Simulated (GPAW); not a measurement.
# Optical spectrum of WS2 (Tungstenite), level by level

How far do the settings move the optical read-outs of WS2 (Tungstenite)? The cell comes from an older database entry, whose edges can differ from later determinations, mostly by under a per cent.

Program: GPAW 26.7.0. Level of theory: DFT, PBE, plane-wave PAW (GPAW data sets), scalar-relativistic, RPA, optical limit. Results are calculated unless marked as measured.

The database entry behind the starting cell differs from later determinations by our own check (an axis about 1.4 % long against later determinations), so it need not match the best structure at ambient conditions.

### 1. The starting structure

The structure is hexagonal, space group P6_3/mmc (No. 194). Conventional cell: a = 3.180 Å, b = 3.180 Å, c = 12.500 Å, α = 90.00°, β = 90.00°, γ = 120.00°. Nearest to W lie 6 S at 2.41 Å. Nearest to S lie 3 W at 2.41 Å. Farther neighbours and most contacts between anions are not listed.

Structure file:

```
W S
1.0
     3.18000    0.00000    0.00000
    -1.59000    2.75396    0.00000
     0.00000    0.00000   12.50000
W S
2 4
Direct
  0.66667 0.33333 0.75000
  0.33333 0.66667 0.25000
  0.66667 0.33333 0.37500
  0.33333 0.66667 0.87500
  0.66667 0.33333 0.12500
  0.33333 0.66667 0.62500
```

### 2. Dielectric function, RPA

Transitions between filled and empty bands, summed over the zone, give the optical response, so mesh, band count and broadening shape it.

The induced potential is part of this response.

df.py

```python
from gpaw.response.df import DielectricFunction

df = DielectricFunction('full.gpw', frequencies={'type': 'nonlinear', 'domega0': 0.03, 'omega2': 8},
                        ecut=70,
                        eta=0.12,
                        nbands=84,
                        txt='df.txt')
for direction in ['x', 'z']:
    df.get_dielectric_function(xc='RPA', direction=direction, filename=f'df_{direction}.csv')
```

Started as:

```console
> OMP_NUM_THREADS=1 python df.py
```

Numbers of over 12 decimals in the logs are rounded to 6 here.

The log of the run:

```text
Using integrator: PointIntegrator
NonLinearFrequencyDescriptor(from 0.000 to 105.287 eV, 545 points)
Nonperiodic BCs:  [False False False]
Using integrator: PointIntegrator
NonLinearFrequencyDescriptor(from 0.000 to 105.287 eV, 545 points)
Nonperiodic BCs:  [False False False]

Calculating chi0 body with:
    Ground state adapter containing:
    Number of spins: 1
    Number of kpoints: 432
    Number of irreducible kpoints: 50
    Number of completely occupied states: 26
    Number of partially occupied states: 26

    Linear response parametrization:
    q_c: [0.0, 0.0, 0.0]
[...]
Calculating chi0 optical extensions with:
    Ground state adapter containing:
    Number of spins: 1
    Number of kpoints: 432
    Number of irreducible kpoints: 50
    Number of completely occupied states: 26
    Number of partially occupied states: 26

    Linear response parametrization:
    Number of frequency points: 545
    Planewave cutoff: 70.0
    Number of bands: 84
    Number of planewaves: 149
    Broadening (eta): 0.12
Integrating chi0 head and wings.

Symmetries of q_c:
    Direct symmetries (Uq -> q): 12
    Indirect symmetries (TUq -> q): 0
In total 12 allowed symmetries.

50 groups of equivalent kpoints. 88.425926% reduction.

Integral kind: spectral function wings
```

It took 1.8 min on 1 thread of Arm Neoverse V1, shared host; peak memory 0.83 GiB.

Numbers from this step:

- electronic dielectric constant ε∞, mean over x, y and z (by symmetry where fewer were run): 9.882
- main peak of Im epsilon, first axis: 3.353 eV

Values under the direct gap are tails of Lorentzian lines. Table of Im ε by photon energy; read off at these points:

```tsv
photon energy (eV)	E ∥ x	E ∥ z
0.00	0	0
0.50	0.113	0.0179
1.00	0.290	0.0412
1.50	0.926	0.0815
2.00	2.72	0.193
2.50	11.4	1.23
3.00	15.4	2.98
3.34	16.5	2.94
3.50	16.1	2.56
4.00	12.5	2.27
4.50	12.1	2.11
4.65	13.3	1.85
5.00	11.5	2.03
5.50	7.96	1.96
6.00	8.81	2.14
6.50	7.43	2.33
7.00	6.28	2.46
7.50	5.81	2.91
8.00	3.95	3.19
8.50	4.04	3.54
9.00	3.41	4.56
9.50	3.91	5.15
10.00	3.41	6.22
10.50	3.10	5.18
11.00	3.41	5.78
11.50	3.19	7.79
12.00	2.87	6.41
12.50	2.33	4.06
13.00	2.17	2.92
13.50	2.09	2.27
```

The most distinct maxima of the Im ε (E ∥ x) lie at 3.34 and 4.65 eV, the highest at 3.34 eV. 

### 3. ALDA kernel with scissors of 2 eV

ALDA on top of RPA lets exchange and correlation respond too.

This step: DFT, PBE, plane-wave PAW (GPAW data sets), scalar-relativistic, linear-response TDDFT with the ALDA kernel, optical limit (GPAW 26.7.0).

Edit df.py of step 2 so:

```diff
@@ -6,4 +6,5 @@
                         nbands=84,
+                        eshift=2,
                         txt='df.txt')
 for direction in ['x', 'z']:
-    df.get_dielectric_function(xc='RPA', direction=direction, filename=f'df_{direction}.csv')
+    df.get_dielectric_function(xc='ALDA', direction=direction, filename=f'df_{direction}.csv')
```

Started as:

```console
> OMP_NUM_THREADS=1 python df.py
```

The log of the run:

```text
Using integrator: PointIntegrator
NonLinearFrequencyDescriptor(from 0.000 to 105.287 eV, 545 points)
Nonperiodic BCs:  [False False False]
Using integrator: PointIntegrator
NonLinearFrequencyDescriptor(from 0.000 to 105.287 eV, 545 points)
Nonperiodic BCs:  [False False False]

Calculating chi0 body with:
    Ground state adapter containing:
    Number of spins: 1
    Number of kpoints: 432
    Number of irreducible kpoints: 50
    Number of completely occupied states: 26
    Number of partially occupied states: 26

    Linear response parametrization:
    q_c: [0.0, 0.0, 0.0]
[...]
Calculating chi0 optical extensions with:
    Ground state adapter containing:
    Number of spins: 1
    Number of kpoints: 432
    Number of irreducible kpoints: 50
    Number of completely occupied states: 26
    Number of partially occupied states: 26

    Linear response parametrization:
    Number of frequency points: 545
    Planewave cutoff: 70.0
    Number of bands: 84
    Number of planewaves: 149
    Broadening (eta): 0.12
Integrating chi0 head and wings.

Symmetries of q_c:
    Direct symmetries (Uq -> q): 12
    Indirect symmetries (TUq -> q): 0
In total 12 allowed symmetries.

50 groups of equivalent kpoints. 88.425926% reduction.

Integral kind: spectral function wings
```

Wall time 3.3 min (1 thread); peak memory 2 GiB.

Numbers from this step:

* electronic dielectric constant ε∞, mean over x, y and z (by symmetry where fewer were run): 7.392
* main peak of Im epsilon, first axis: 5.014 eV

The runs together, line E ∥ x. Im ε, E ∥ x against photon energy; read off at these points:

```tsv
photon energy (eV)	base run	ALDA kernel with scissors of 2 eV
0.00	0	0
0.50	0.113	0.0258
1.00	0.290	0.0546
1.50	0.926	0.0904
2.00	2.72	0.141
2.50	11.4	0.221
3.00	15.4	0.387
3.34	16.5	0.682
3.50	16.1	1.06
4.00	12.5	3.02
4.50	12.1	12.9
4.65	13.3	12.8
5.00	11.5	16.7
5.32	9.54	16.7
5.50	7.96	15.7
6.00	8.81	11.9
6.50	7.43	12.7
7.00	6.28	11.8
7.50	5.81	8.30
8.00	3.95	9.19
8.50	4.04	7.56
9.00	3.41	6.38
9.50	3.91	5.73
10.00	3.41	4.03
10.50	3.10	4.13
11.00	3.41	3.47
11.50	3.19	3.98
12.00	2.87	3.50
12.50	2.33	3.20
13.00	2.17	3.55
13.50	2.09	3.29
```

ε∞ goes from 9.88 to 7.39 and the main peak goes from 3.35 to 5.01 eV, at 1.8 times the base run's time. Kernel and scissors change together here, so their effects are mixed.

### 4. What came out

```json
{
  "electronic dielectric constant ε∞, mean over x, y and z (by symmetry where fewer were run) (RPA)": "9.88",
  "main peak of Im epsilon, first axis": "3.35 eV"
}
```

In words: ε∞ moves in “ALDA kernel with scissors of 2 eV” (-25 %). Local fields change the static value along x from 13.11 to 12.26 (-6 %). In the base spectrum excitons and phonon-assisted transitions are missing; PBE gaps are as a rule too small, which pulls the onset down and ε∞ up. Spin-orbit coupling is left out although heavy atoms are present. The sum runs over mesh points, so small or evenly spaced maxima can still be ripples of the mesh. In this version of GPAW the matrix elements of the optical limit are incomplete, which can lower ε − 1 by up to a tenth where first-row anions or d states rule, and shift it by more in d metals.

[Machine, clock and banner lines and Python warnings are left out of the logs.]

[Logs are printed without paths, hosts, clocks, repeated set-up lines and the standing remarks that a program may print on its own settings, such as how far it seeks lower states.]

[Hosts, paths, dates, database ids (printed as entryN), source tags and the programs' standing remarks are cut or masked in the printed files.]
